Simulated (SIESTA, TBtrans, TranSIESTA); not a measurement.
# H2 in line between two Pt chains (relaxed at zero bias, lead layers held): electron transport, part 3 of 5

The experiment to be met: platinum break junctions in hydrogen at 4.2 K show a sharp histogram peak just below 1 G0, assigned to one H2 molecule in the contact (Measurement of the conductance of a hydrogen molecule (2002), arXiv cond-mat/0208407). How does H2 in line between two Pt chains (relaxed at zero bias, lead layers held) carry current as the voltage rises? The current runs along the third cell vector; the first and last atoms are layers of the leads.

SIESTA 5.4.2, TranSIESTA 5.4.2 and TBtrans 5.4.2; PBE, numerical atomic orbitals (DZP), PseudoDojo norm-conserving files converted to PSML; Green functions with half-infinite leads (the session's first sound run).

So far. Step 3 (One principal layer of the lead): SIESTA lists orbital radii in bohr. The longest on the lead's atoms, 6.39 bohr, is 3.38 Å, so two such orbitals overlap up to 6.77 Å; the nearest atoms of layers two apart are 12.00 Å apart. The projectors of the pseudopotentials let the Hamiltonian reach a little farther than the overlap. Step 4 (Self-consistent junction, 0 V, case first run): The open region is not held to a fixed charge; it ends 0.020 electron over neutrality, which is small.

### 5. Transmission at zero bias, case first run

This step: PBE, numerical atomic orbitals (DZP), PseudoDojo norm-conserving files converted to PSML; open system by non-equilibrium Green functions (TBtrans 5.4.2).

With the Hamiltonian fixed, the transmission follows on an energy grid along the real axis; no further self-consistency is needed.

The input, TBT.fdf:

```
TS.Voltage 0 eV
%block TBT.k
  1 0 0 0.0
  0 1 0 0.0
  0 0 1 0.0
%endblock TBT.k
%block TBT.Contour.line
  from -2.0125 eV to 2.0125 eV
  delta 0.025 eV
  method mid-rule
%endblock TBT.Contour.line
TBT.T.Bulk true
TBT.DOS.Gf true
TBT.T.Eig 3
TBT.Elecs.Eta 0.0001 eV
TBT.DOS.A true
TBT.Current.Orb true
%include DEV.fdf
```

The run is started by

```sh
$ OMP_NUM_THREADS=1 mpirun -n 4 tbtrans TBT.fdf > main.tbt0.out
```

What it wrote:

```text
[set-up: chosen lines alone; mixer, timer, moment and ruler lines and repeats of a warning are left out throughout]
                           *  WELCOME TO TBtrans  *
reinit: Reading from file TBT.fdf
reinit: System Label: DEV
tbt: Number of transport k-points = 1
tbt: Electronic temperature (reference)             =  300.0000 K
tbt: No applied bias
tbt:           >> Electrodes <<
tbt: >> Left
tbt:   Chemical shift                               =    0.000000 eV
tbt:   Electronic temperature                       =  300.000000 K
tbt:   Electrode self-energy imaginary Eta          =  0.1000E-03 eV
tbt: >> Right
tbt:   Chemical shift                               =    0.000000 eV
tbt:   Electronic temperature                       =  300.000000 K
tbt:   Electrode self-energy imaginary Eta          =  0.1000E-03 eV
ts:              >> TBtrans contour <<
 Left principal cell is perfect!
 Right principal cell is perfect!
Region (6): [A]-device
  [ 5 -- 10 ]
  [ 1 -- 4 ]
  [ 5 -- 6 ]
  [ 11 -- 14 ]
  [ 9 -- 10 ]
Region (3): [TRI] device region
tbt: [memory] sum of electrode and sparse: 1.018 MB
tbt: Estimated file size of DEV.TBT.nc: 3.527 MB
[...]
Currents (ensure entire Fermi function window):
Left -> Right, V [V] / I [A]:  0.00000     V /  0.00000     A
Left -> Right, V [V] / P [W]:  0.00000     V /  0.00000     W
```

Wall time 2.5 s (4 MPI ranks of Arm Neoverse V2, shared host); peak memory 0.18 GiB.

This step gave:

| Quantity | Value |
| --- | --- |
| transmission at the Fermi level | 0.9390 |
| open channels of the lead | 3.998 |
| conductance | 0.9402 G₀ |
| thermopower | -1.865 μV/K |

One spin. Transmission against energy, zero at the Fermi level:

```tsv
energy (eV)	transmission
-2.000	0.997
-1.900	1.01
-1.800	1.02
-1.700	1.02
-1.600	1.03
-1.500	1.04
-1.400	1.04
-1.300	1.04
-1.200	1.04
-1.150	1.04
-1.100	1.04
-1.000	1.04
-0.900	1.03
-0.800	1.02
-0.700	1.00
-0.600	0.978
-0.500	0.952
-0.400	0.930
-0.300	0.916
-0.200	0.913
-0.100	0.921
0.000	0.939
0.100	0.968
0.200	1.01
0.300	1.09
0.400	0.677
0.500	0.795
0.600	0.915
0.700	1.06
0.800	0.874
0.900	0.913
1.000	0.942
1.100	0.963
1.200	0.978
1.300	0.988
1.400	0.994
1.500	0.998
1.600	1.000
1.700	1.000
1.800	0.999
1.900	0.998
2.000	0.996
```

Mulliken DOS an atom, one spin over height of the atomic layer and energy from the Fermi level.

Values in states/eV, 22 rows by 6 columns, each cell a mean:
```
0.08 0.06 0.03 0.03 0.06 0.08
0.08 0.06 0.03 0.03 0.06 0.08
0.08 0.07 0.03 0.03 0.07 0.08
0.09 0.07 0.04 0.04 0.07 0.09
0.09 0.08 0.04 0.04 0.08 0.09
0.10 0.09 0.04 0.04 0.09 0.10
0.11 0.11 0.04 0.04 0.11 0.11
1.04 0.65 0.06 0.06 0.65 1.04
0.86 0.60 0.05 0.05 0.60 0.86
1.32 0.85 0.04 0.04 0.85 1.32
0.93 0.77 0.04 0.04 0.77 0.93
0.72 0.79 0.04 0.04 0.79 0.72
0.99 4.18 0.04 0.04 4.18 0.99
0.62 2.29 0.04 0.04 2.29 0.62
0.88 1.51 0.04 0.04 1.51 0.88
1.09 1.25 0.04 0.04 1.25 1.09
1.23 1.12 0.04 0.04 1.12 1.23
0.63 0.97 0.04 0.04 0.97 0.63
0.65 0.95 0.04 0.04 0.95 0.65
1.69 1.22 0.04 0.04 1.22 1.69
0.34 0.67 0.04 0.04 0.67 0.34
0.16 0.59 0.04 0.04 0.59 0.16
```
Columns: height of the atomic layer (Å) from 10.7 to 19.5 (not evenly spaced); rows upwards: energy from the Fermi level (eV) from -2 to 2.

One spin. The open channels of the lead by energy, zero at the Fermi level:

energy (eV), open channels of the lead and a bar from the least value:
```
   -2.000       3.00 ############
   -1.900       3.00 ############
   -1.800       3.00 ############
   -1.700       3.00 ############
   -1.600       4.00 ##################
   -1.500       4.00 ##################
   -1.400       4.00 ##################
   -1.300       4.00 ##################
   -1.200       4.00 ##################
   -1.100       5.99 ##############################
   -1.000       5.99 ##############################
   -0.900       5.99 ##############################
   -0.800       5.99 ##############################
   -0.700       5.99 ##############################
   -0.600       5.99 ##############################
   -0.500       5.99 ##############################
   -0.400       5.99 ##############################
   -0.300       5.99 ##############################
   -0.200       4.00 ##################
   -0.100       4.00 ##################
    0.000       4.00 ##################
    0.100       4.00 ##################
    0.200       4.00 ##################
    0.300       4.00 ##################
    0.400       3.00 ############
    0.500       3.00 ############
    0.600       3.00 ############
    0.700       3.00 ############
    0.800       1.00 
    0.900       1.00 
    1.000       1.00 
    1.100       1.00 
    1.200       1.00 
    1.300       1.00 
    1.400       1.00 
    1.500       1.00 
    1.600       1.00 
    1.700       1.00 
    1.800       1.00 
    1.900       1.00 
    2.000       1.00
```

The density of states, device has structure finer than the step of the table below, so its rows give means over 0.1 eV, whole bins alone (the curve runs from -2 to 2 eV). Peaks (eV: height): -1.62: 11.3, -0.23: 15.8, 0.33: 8.56.

One spin; device region. The density of states, device by energy, zero at the Fermi level; means over each step:

```tsv
energy (eV)	density of states, device (states/eV)
-1.9	1.59
-1.8	1.71
-1.7	2.22
-1.6	6.46
-1.5	3.81
-1.4	3.33
-1.3	3.22
-1.2	3.09
-1.1	4.33
-1.0	4.82
-0.9	4.77
-0.8	4.73
-0.7	4.75
-0.6	4.91
-0.5	5.38
-0.4	6.70
-0.3	10.3
-0.2	8.50
-0.1	3.08
0.0	3.23
0.1	3.49
0.2	3.98
0.3	5.73
0.4	3.06
0.5	3.02
0.6	3.37
0.7	3.51
0.8	0.530
0.9	0.494
1.0	0.465
1.1	0.440
1.2	0.418
1.3	0.400
1.4	0.384
1.5	0.371
1.6	0.360
1.7	0.350
1.8	0.342
1.9	0.336
```

The eigenchannel transmission by energy, zero at the Fermi level:

```tsv
energy (eV)	channel 1	channel 2	channel 3
-2.000	0.982	0.00783	0.00783
-1.800	0.998	0.0117	0.0117
-1.600	0.998	0.0159	0.0159
-1.400	0.998	0.0195	0.0195
-1.200	0.996	0.0217	0.0217
-1.000	0.991	0.0224	0.0224
-0.800	0.972	0.0223	0.0223
-0.600	0.929	0.0219	0.0219
-0.400	0.880	0.0219	0.0219
-0.200	0.861	0.0228	0.0228
0.000	0.882	0.0253	0.0253
0.200	0.944	0.0305	0.0305
0.400	0.593	0.0421	0.0421
0.600	0.763	0.0761	0.0761
0.800	0.874	9.7e-9	9.7e-9
1.000	0.942	1.6e-10	1.6e-10
1.200	0.978	2.5e-11	2.5e-11
1.400	0.994	7.9e-12	7.9e-12
1.600	1.000	3.5e-12	3.5e-12
1.800	0.999	2.0e-12	2.0e-12
2.000	0.996	1.4e-12	1.4e-12
```

The conductance is 0.940 G0. The largest eigenchannels at the Fermi level pass 0.88, 0.025 and 0.025. By hand: With G0 = 2e²/h = 77.48 µS, G = 0.940 × 77.48 µS = 72.9 µS, a resistance of 13.7 kΩ. Mott's formula S = −(π²k²T/3e) d ln T/dE has the factor 7.33 µV/K × eV at 300 K; T(−0.05 eV) = 0.9285 and T(+0.05 eV) = 0.9522 give a slope of 0.253 per eV and S ≈ -1.85 µV/K, against -1.86 from the full integral.

### 6. Self-consistent junction under bias, bias -0.3 V

This step: PBE, numerical atomic orbitals (DZP), PseudoDojo norm-conserving files converted to PSML; open system by non-equilibrium Green functions (TranSIESTA 5.4.2).

The lower lead's level is set to -0.15 eV and the upper one's to +0.15 eV. The run starts from the density of the voltage before, since a large jump in bias often fails to converge.

The input, DEV.fdf:

```
SystemLabel DEV
NumberOfAtoms 14
NumberOfSpecies 2
%block ChemicalSpeciesLabel
  1 78 Pt
  2 1 H
%endblock ChemicalSpeciesLabel
LatticeConstant 1.0 Ang
%block LatticeVectors
  9.000000 0.000000 0.000000
  0.000000 9.000000 0.000000
  0.000000 0.000000 30.155600
%endblock LatticeVectors
AtomicCoordinatesFormat Ang
%block AtomicCoordinatesAndAtomicSpecies
  4.500000 4.500000 1.200000 1
  4.500000 4.500000 3.600000 1
  4.500000 4.500000 6.000000 1
  4.500000 4.500000 8.400000 1
  4.500000 4.500000 10.693269 1
  4.500000 4.500000 13.014258 1
  4.500000 4.500000 14.631070 2
  4.500000 4.500000 15.524540 2
  4.500000 4.500000 17.141349 1
  4.500000 4.500000 19.462319 1
  4.500000 4.500000 21.755600 1
  4.500000 4.500000 24.155600 1
  4.500000 4.500000 26.555600 1
  4.500000 4.500000 28.955600 1
%endblock AtomicCoordinatesAndAtomicSpecies
XC.Functional GGA
XC.Authors PBE
PAO.BasisSize DZP
PAO.EnergyShift 0.01 Ry
PAO.SplitNorm 0.15
Mesh.Cutoff 300 Ry
ElectronicTemperature 300 K
Spin non-polarized
MaxSCFIterations 120
SCF.MustConverge true
SCF.DM.Tolerance 0.002
SCF.H.Tolerance 0.03 eV
TS.SCF.DM.Tolerance 0.0001
TS.SCF.H.Tolerance 3.675e-04 Ry
SCF.Mixer.Method Pulay
SCF.Mixer.Weight 0.1
SCF.Mixer.History 4
WriteMullikenPop 1
%block kgrid.MonkhorstPack
  1 0 0 0.0
  0 1 0 0.0
  0 0 5 0.0
%endblock kgrid.MonkhorstPack
%block TS.Elecs
  Left
  Right
%endblock TS.Elecs
%block TS.Elec.Left
  HS ELEC.TSHS
  DM-init bulk
  chemical-potential Left
  semi-inf-direction -A3
  electrode-position 1
  bulk true
  Eta 0.0001 eV
  Out-of-core true
  tbt.Out-of-core false
%endblock TS.Elec.Left
%block TS.Elec.Right
  HS ELEC.TSHS
  DM-init bulk
  chemical-potential Right
  semi-inf-direction +A3
  electrode-position end -1
  bulk true
  Eta 0.0001 eV
  Out-of-core true
  tbt.Out-of-core false
%endblock TS.Elec.Right
%block TS.ChemPots
  Left
  Right
%endblock TS.ChemPots
%block TS.ChemPot.Left
  mu V/2
  contour.eq
    begin
      C-Left
      T-Left
    end
%endblock TS.ChemPot.Left
%block TS.Contour.C-Left
  part circle
  from -120.0 eV + V/2 to -10 kT + V/2
  points 40
  method g-legendre
%endblock TS.Contour.C-Left
%block TS.Contour.T-Left
  part tail
  from prev to inf
  points 10
  method g-fermi
%endblock TS.Contour.T-Left
%block TS.ChemPot.Right
  mu -V/2
  contour.eq
    begin
      C-Right
      T-Right
    end
%endblock TS.ChemPot.Right
%block TS.Contour.C-Right
  part circle
  from -120.0 eV - V/2 to -10 kT - V/2
  points 40
  method g-legendre
%endblock TS.Contour.C-Right
%block TS.Contour.T-Right
  part tail
  from prev to inf
  points 10
  method g-fermi
%endblock TS.Contour.T-Right
TS.Elecs.Neglect.Principal true
TS.Contours.Eq.Pole 2.5 eV
%block TS.Contours.nEq
  neq
%endblock TS.Contours.nEq
%block TS.Contour.nEq.neq
  part line
  from -|V|/2 - 5 kT to |V|/2 + 5 kT
  delta 0.02 eV
  method mid-rule
%endblock TS.Contour.nEq.neq
SaveElectrostaticPotential true
DM.UseSaveDM true
SolutionMethod transiesta
TS.Voltage -0.3 eV
TS.SCF.dQ.Converge false
TS.Contours.nEq.Eta 0.005 eV
```

The run is started by

```sh
$ OMP_NUM_THREADS=1 mpirun -n 4 siesta DEV.fdf > main.scf-0.3.out
```

What it wrote:

```text
[set-up: chosen lines alone; mixer, timer, moment and ruler lines and repeats of a warning are left out throughout]
                           *  WELCOME TO SIESTA  *
reinit: Reading from file DEV.fdf
reinit: System Label: DEV
Semicore shell(s) with  8 electrons included in the valence for Pt
# WARNING: This information might be incomplete!
siesta: System type = chain
initatomlists: Number of atoms, orbitals, and projectors:     14   238   394
redata: Spin configuration                          = none
redata: Mesh Cutoff                                 =   300.0000 Ry
redata: Max. number of SCF Iter                     =      120
Total number of electrons:   218.000000
siesta: k-grid: Number of k-points = 3
ts: Voltage                                         =   -0.3000 Volts
ts: Electronic temperature                          =  300.000000 K
ts: Solution method                                 =    BTD
ts:           >> Electrodes <<
ts: >> Left
ts:   Semi-infinite direction for electrode         = negative wrt. E3
ts:   Chemical shift                                =   -0.150000 eV
ts:   Electronic temperature                        =  300.000000 K
ts:   Bulk H, S in electrode region                 =    T
ts: >> Right
ts:   Semi-infinite direction for electrode         = positive wrt. E3
ts:   Chemical shift                                =    0.150000 eV
ts:   Electronic temperature                        =  300.000000 K
ts:   Bulk H, S in electrode region                 =    T
ts:            >> Residual contour <<
ts:    Number of poles                              =   16
ts:    Number of poles                              =   16
ts:          >> Equilibrium contour <<
ts:         >> non-Equilibrium contour <<
 Left principal cell is perfect!
 Right principal cell is perfect!
Attempting to read DM, EDM from TSDE file... Succeeded...
                     *  WELCOME TO TRANSIESTA  *
InitMesh: MESH = 96 x 96 x 320 = 2949120
InitMesh: Mesh cutoff (required, used) =   300.000   311.219 Ry
[...]
transiesta: Charge distribution, target =    218.00000
Total charge                  [Q]  :    218.01976
Device                        [D]  :     73.48428
Left                          [E1] :    71.23929
Left                 / device [C1] :     0.64810
Right                         [E2] :    71.23929
Right                / device [C2] :     0.64810
Other                         [O]  :      0.76071
Excess charge                [dQ]  :  1.97647E-02
ts-q:         D        E1        C1        E2        C2         dQ
ts-q:    73.521    71.239     0.626    71.239     0.641  0.273E-01
[...]
iscf     Eharris(eV)        E_KS(eV)     FreeEng(eV)     dDmax    Ef(eV) dHmax(eV)
ts-scf:    1   -52482.881918   -52485.061649   -52485.061649  0.086247 -5.204312  3.834804
ts-q:    73.041    71.239     0.622    71.239     0.664 -0.435E+00
ts-scf:    2   -52453.079170   -52476.104212   -52476.104212  0.204419 -5.204312 14.155232
ts-q:    74.063    71.239     0.632    71.239     0.643  0.578E+00
ts-scf:    3   -52490.540968   -52488.697548   -52488.697548  0.189179 -5.204312  5.086963
ts-q:    73.585    71.239     0.635    71.239     0.650  0.110E+00
ts-scf:    4   -52484.068304   -52486.621802   -52486.621802  0.056073 -5.204312  1.590894
ts-q:    73.552    71.239     0.635    71.239     0.650  0.770E-01
ts-scf:    5   -52486.381229   -52486.503390   -52486.503390  0.009763 -5.204312  1.009950
ts-q:    73.490    71.239     0.637    71.239     0.650  0.168E-01
ts-scf:    6   -52485.957037   -52486.242113   -52486.242113  0.018248 -5.204312  0.035513
ts-q:    73.492    71.239     0.638    71.239     0.650  0.183E-01
ts-scf:    7   -52486.259112   -52486.250505   -52486.250505  0.000866 -5.204312  0.017870
ts-q:    73.492    71.239     0.638    71.239     0.649  0.188E-01
ts-scf:    8   -52486.257943   -52486.254159   -52486.254159  0.001167 -5.204312  0.013384
ts-q:    73.492    71.239     0.638    71.239     0.649  0.188E-01
ts-scf:    9   -52486.251133   -52486.252642   -52486.252642  0.000817 -5.204312  0.009911
ts-q:    73.493    71.239     0.638    71.239     0.649  0.192E-01
ts-scf:   10   -52486.252454   -52486.252543   -52486.252543  0.001070 -5.204312  0.004189
ts-q:    73.493    71.239     0.638    71.239     0.649  0.190E-01
ts-scf:   11   -52486.249994   -52486.251278   -52486.251278  0.000096 -5.204312  0.002208
SCF Convergence by DM+H criterion
max |DM_out - DM_in|         :     0.0000963110
max |H_out - H_in|      (eV) :     0.0022080569
     Q(TS) - Q(dev)          :     0.0189849926
SCF cycle converged after 11 iterations
[...]
siesta: E_KS(eV) =           -42616.0832
[...]
Max    7.786729    constrained
[...]
Max    7.786729    constrained
[...]
transiesta: Charge distribution, target =    218.00000
Total charge                  [Q]  :    218.01898
Device                        [D]  :     73.49257
Left                          [E1] :    71.23929
Left                 / device [C1] :     0.63785
Right                         [E2] :    71.23929
Right                / device [C2] :     0.64929
Other                         [O]  :      0.76071
Excess charge                [dQ]  :  1.89850E-02
[...]
siesta: Final energy (eV):
siesta:  Band Struct. =   -7392.558938
siesta:       Kinetic =   12253.791270
siesta:       Hartree =   31176.946464
siesta:         Edftu =       0.000000
siesta:       Eso     =       0.000000
siesta:    Ext. field =       0.000000
siesta:         Exch. =   -7303.766532
siesta:         Corr. =    -455.533697
siesta:     Bulk bias =       0.000000
siesta:   Exch.-corr. =   -7759.300228
siesta:  Ion-electron =  -76441.604871
siesta:       Ion-ion =   -1845.915838
siesta:       Ekinion =       0.000000
siesta: D3 dispersion =       0.000000
siesta:         Total =  -42616.083203
ts:         E-dN  =       2.259649
ts:     Band Stru =   -2490.541003
ts:       Kinetic =    4114.102375
ts:      Ion-elec =  -78172.084051
ts:         Total =  -52486.251278
siesta:         Fermi =      -5.204312
siesta: Atomic forces (eV/Ang):
siesta:      1    0.000000    0.000000    0.121855
siesta:      2   -0.000000   -0.000000   -0.020168
siesta:      3    0.000000   -0.000000    0.687902
siesta:      4   -0.000000   -0.000000    5.051742
siesta:      5   -0.000000   -0.000000   -7.434895
siesta:      6    0.000000    0.000000   -0.372110
siesta:      7    0.000000   -0.000000    0.171344
siesta:      8   -0.000000    0.000000   -0.040575
siesta:      9   -0.000000   -0.000000    0.127546
siesta:     10    0.000000   -0.000000    7.786729
siesta:     11    0.000000   -0.000000   -5.344625
siesta:     12   -0.000000   -0.000000   -0.779108
siesta:     13    0.000000   -0.000000    0.010835
siesta:     14   -0.000000   -0.000000    0.128588
siesta: ----------------------------------------
siesta:    Tot    0.000000   -0.000000    0.095063
[...]
WARNING: BASIS_ENTHALPY and BASIS_HARRIS_ENTHALPY files are deprecated. They will be removed in future releases.
[...]
Mulliken Atomic Populations:
Atom #   charge [q] valence [e]  Species
     1     0.000000   18.000000  Pt
     2     0.000000   18.000000  Pt
     3    -0.004099   18.004099  Pt
     4     0.065532   17.934468  Pt
     5    -0.023547   18.023547  Pt
     6     0.131495   17.868505  Pt
     7    -0.163938    1.163938  H
     8    -0.163620    1.163620  H
     9     0.107991   17.892009  Pt
    10    -0.024513   18.024513  Pt
    11     0.060237   17.939763  Pt
    12    -0.004523   18.004523  Pt
    13    -0.000000   18.000000  Pt
    14    -0.000000   18.000000  Pt
--------------------
 Total    -0.018985
[...]
dhscf: Vacuum level (max, mean) =    0.311894    0.081499 eV
[...]
Job completed
Job completed
```

The job ended after 10 s (4 MPI ranks; peak memory 1 GiB).

This step gave:

```yaml
excess_charge_of_the_open_region: 0.019 e
```

Electrostatic, mean over the points within 1.5 Å of the atoms' projections. Potential energy less that at 0 V, bias -0.3 V against z:

z (Å), potential energy less that at 0 V, bias -0.3 V (eV) and a bar from the least value:
```
        0     -0.150 
        1     -0.146 
        2     -0.142 #
        3     -0.139 #
        4     -0.135 #
        5     -0.132 ##
        6     -0.131 ##
        7     -0.132 ##
        8     -0.139 #
        9     -0.143 #
       10     -0.138 #
       11     -0.090 ######
       12     -0.113 ####
       13     -0.134 ##
       14     -0.083 #######
       15     -0.003 ###############
       16      0.071 ######################
       17      0.133 ############################
       18      0.121 ###########################
       19      0.110 ##########################
       20      0.143 #############################
       21      0.131 ############################
       22      0.127 ############################
       23      0.126 ############################
       24      0.127 ############################
       25      0.130 ############################
       26      0.134 ############################
       27      0.138 #############################
       28      0.142 #############################
       29      0.146 ##############################
       30      0.150 ##############################
```

The open region is not held to a fixed charge; it ends 0.019 electron over neutrality, which is small.

(Continued in part 4 of 5.)

[Logs are printed without paths, hosts, clocks, repeated set-up lines and the standing remarks that a program may print on its own settings, such as how far it seeks lower states.]

[Hosts, paths, dates, database ids (printed as entryN), source tags and the programs' standing remarks are cut or masked in the printed files.]

[The hand estimate by Mott's formula is printed only where it lies within 25 % of the full integral.]
